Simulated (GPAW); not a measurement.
Consider FeB (Cmcm).

```
Fe B
1.0
     1.45245   -3.79190    0.00000
     1.45245    3.79190    0.00000
     0.00000    0.00000    2.92077
Fe B
2 2
Direct
  0.14577 0.85423 0.25000
  0.85423 0.14577 0.75000
  0.43339 0.56661 0.25000
  0.56661 0.43339 0.75000
```

Absorber: atom 3, with 2 B at 1.78 Å, 4 Fe at 2.15 Å, 2 Fe at 2.17 Å and 1 Fe at 2.18 Å (9-fold, site symmetry m2m). Method: GPAW, LDA, excited-electron core hole (neutral cell), 16-atom cell with 5.0 Å between holes, 5×5×4 k points, dipole transitions, Gaussian full width 0.9 eV up to 4 eV, rising linearly to 3.5 eV at 25 eV.

Q: Predict the near-edge structure at the B K edge.

Main maxima up to 24 eV above the zero (height): 2.7 eV (1.44), 7.1 eV (1.52), 10.7 eV (1.25) and 16.7 eV (0.80). A K edge sees empty p states on the absorber. The total-energy difference is 185.49 eV. The functional leaves an error in such absolute values: in the free atom LDA prices this hole 2.2 eV below PBE (computed apart), and PBE is itself good to a few eV.

The B K spectrum (energy from the lowest empty level; intensity scaled to a mean of 1 over the first 20 eV; polarised curves are means over the symmetry-equivalent atoms):

| E (eV) | isotropic | ε ∥ x | ε ∥ y | ε ∥ z |
| --- | --- | --- | --- | --- |
| -2.0 | 0.00 | 0.00 | 0.00 | 0.00 |
| -1.5 | 0.00 | 0.00 | 0.00 | 0.00 |
| -1.0 | 0.00 | 0.00 | 0.00 | 0.00 |
| -0.5 | 0.07 | 0.06 | 0.07 | 0.08 |
| 0.0 | 0.38 | 0.33 | 0.33 | 0.48 |
| 0.5 | 0.79 | 0.62 | 0.68 | 1.06 |
| 1.0 | 1.04 | 0.81 | 1.02 | 1.28 |
| 1.5 | 1.17 | 1.06 | 1.23 | 1.21 |
| 2.0 | 1.35 | 1.42 | 1.53 | 1.10 |
| 2.5 | 1.43 | 1.69 | 1.86 | 0.75 |
| 3.0 | 1.41 | 1.96 | 1.85 | 0.42 |
| 3.5 | 1.27 | 2.31 | 1.29 | 0.22 |
| 4.0 | 1.17 | 2.62 | 0.75 | 0.15 |
| 4.5 | 0.94 | 2.26 | 0.46 | 0.11 |
| 5.0 | 0.79 | 1.90 | 0.35 | 0.12 |
| 5.5 | 0.77 | 1.65 | 0.36 | 0.31 |
| 6.0 | 0.86 | 1.10 | 0.55 | 0.93 |
| 6.5 | 1.19 | 0.56 | 1.04 | 1.98 |
| 7.0 | 1.51 | 0.24 | 1.65 | 2.63 |
| 7.5 | 1.43 | 0.12 | 1.86 | 2.30 |
| 8.0 | 1.17 | 0.12 | 1.67 | 1.73 |
| 8.5 | 1.11 | 0.17 | 1.55 | 1.62 |
| 9.0 | 1.18 | 0.26 | 1.62 | 1.66 |
| 9.5 | 1.21 | 0.41 | 1.71 | 1.52 |
| 10.0 | 1.22 | 0.63 | 1.68 | 1.35 |
| 10.5 | 1.25 | 0.88 | 1.51 | 1.36 |
| 11.0 | 1.24 | 1.04 | 1.23 | 1.45 |
| 11.5 | 1.15 | 1.07 | 0.94 | 1.43 |
| 12.0 | 1.02 | 1.02 | 0.74 | 1.30 |
| 12.5 | 0.95 | 1.00 | 0.67 | 1.18 |
| 13.0 | 0.93 | 0.99 | 0.68 | 1.13 |
| 13.5 | 0.92 | 0.96 | 0.71 | 1.10 |
| 14.0 | 0.88 | 0.88 | 0.73 | 1.03 |
| 14.5 | 0.82 | 0.81 | 0.73 | 0.91 |
| 15.0 | 0.77 | 0.80 | 0.73 | 0.78 |
| 15.5 | 0.76 | 0.84 | 0.75 | 0.68 |
| 16.0 | 0.78 | 0.92 | 0.77 | 0.65 |
| 16.5 | 0.80 | 0.96 | 0.77 | 0.66 |
| 17.0 | 0.79 | 0.95 | 0.74 | 0.68 |
| 17.5 | 0.76 | 0.90 | 0.68 | 0.68 |
| 18.0 | 0.70 | 0.84 | 0.61 | 0.66 |
| 18.5 | 0.65 | 0.80 | 0.53 | 0.63 |
| 19.0 | 0.62 | 0.76 | 0.48 | 0.61 |
| 19.5 | 0.59 | 0.71 | 0.45 | 0.60 |
| 20.0 | 0.56 | 0.65 | 0.43 | 0.60 |
| 20.5 | 0.52 | 0.55 | 0.43 | 0.59 |
| 21.0 | 0.47 | 0.45 | 0.42 | 0.55 |
| 21.5 | 0.42 | 0.35 | 0.41 | 0.50 |
| 22.0 | 0.37 | 0.28 | 0.40 | 0.43 |
| 22.5 | 0.34 | 0.24 | 0.40 | 0.37 |
| 23.0 | 0.32 | 0.24 | 0.40 | 0.33 |
| 23.5 | 0.32 | 0.26 | 0.40 | 0.30 |
| 24.0 | 0.33 | 0.30 | 0.41 | 0.28 |
| 24.5 | 0.35 | 0.35 | 0.43 | 0.28 |
| 25.0 | 0.37 | 0.39 | 0.44 | 0.28 |
| 25.5 | 0.39 | 0.42 | 0.46 | 0.29 |
| 26.0 | 0.41 | 0.44 | 0.48 | 0.31 |
| 26.5 | 0.43 | 0.47 | 0.51 | 0.33 |
| 27.0 | 0.46 | 0.49 | 0.54 | 0.36 |
| 27.5 | 0.49 | 0.51 | 0.57 | 0.39 |
| 28.0 | 0.52 | 0.54 | 0.59 | 0.43 |
| 28.5 | 0.55 | 0.57 | 0.61 | 0.46 |
| 29.0 | 0.57 | 0.60 | 0.63 | 0.49 |
| 29.5 | 0.58 | 0.61 | 0.63 | 0.52 |
| 30.0 | 0.58 | 0.61 | 0.61 | 0.53 |
| 30.5 | 0.57 | 0.59 | 0.59 | 0.54 |
| 31.0 | 0.55 | 0.57 | 0.56 | 0.53 |
| 31.5 | 0.53 | 0.54 | 0.54 | 0.51 |

The hole lies in one spin channel, while the script sums the empty states of both and takes the lower zero; where the two channels are split, this blurs and shifts the curve. The spins start ferromagnetically in a simple order, which needn't be the measured one; gap and edge can depend on it. The holes are only 5.0 Å apart, so the shape is probably not converged with cell size; no larger cell was run here. The mesh is coarse (0.30 Å⁻¹ between points), so small maxima may be mesh ripples. The structure is a computed Materials Project entry and may be a hypothetical form.

Run times and hardware (GPAW, LDA, spin-polarised, FeB, cutoff 430 eV), all on 4 MPI ranks of Arm Neoverse V1, shared host:

| run | atoms | k-mesh | spectrum's k-mesh | empty bands | core hole | wall time |
| --- | --- | --- | --- | --- | --- | --- |
| SCF | 4 | 9×9×8 | – | – | – | 42 s |
| core-level spectrum | 16 | 4×4×4 | 5×5×4 | 120 | XCH | 7.3 min |

[Banner, clock and machine lines of the logs are left out without a mark of their own.]

[Logs are printed without paths, hosts, clocks, repeated set-up lines and the standing remarks that a program may print on its own settings, such as how far it seeks lower states.]

[Hosts, paths, dates, database ids (printed as entryN), source tags and the programs' standing remarks are cut or masked in the printed files.]

[Lists of maxima count a maximum above −3 eV only where it reaches 4 % of the highest in the window and stands out from its surroundings by 2 % of it (1.5 % where it reaches 55 %); shoulders and weaker maxima are passed over, and of the rest the first, up to two pre-edge ones and the few strongest are named.]
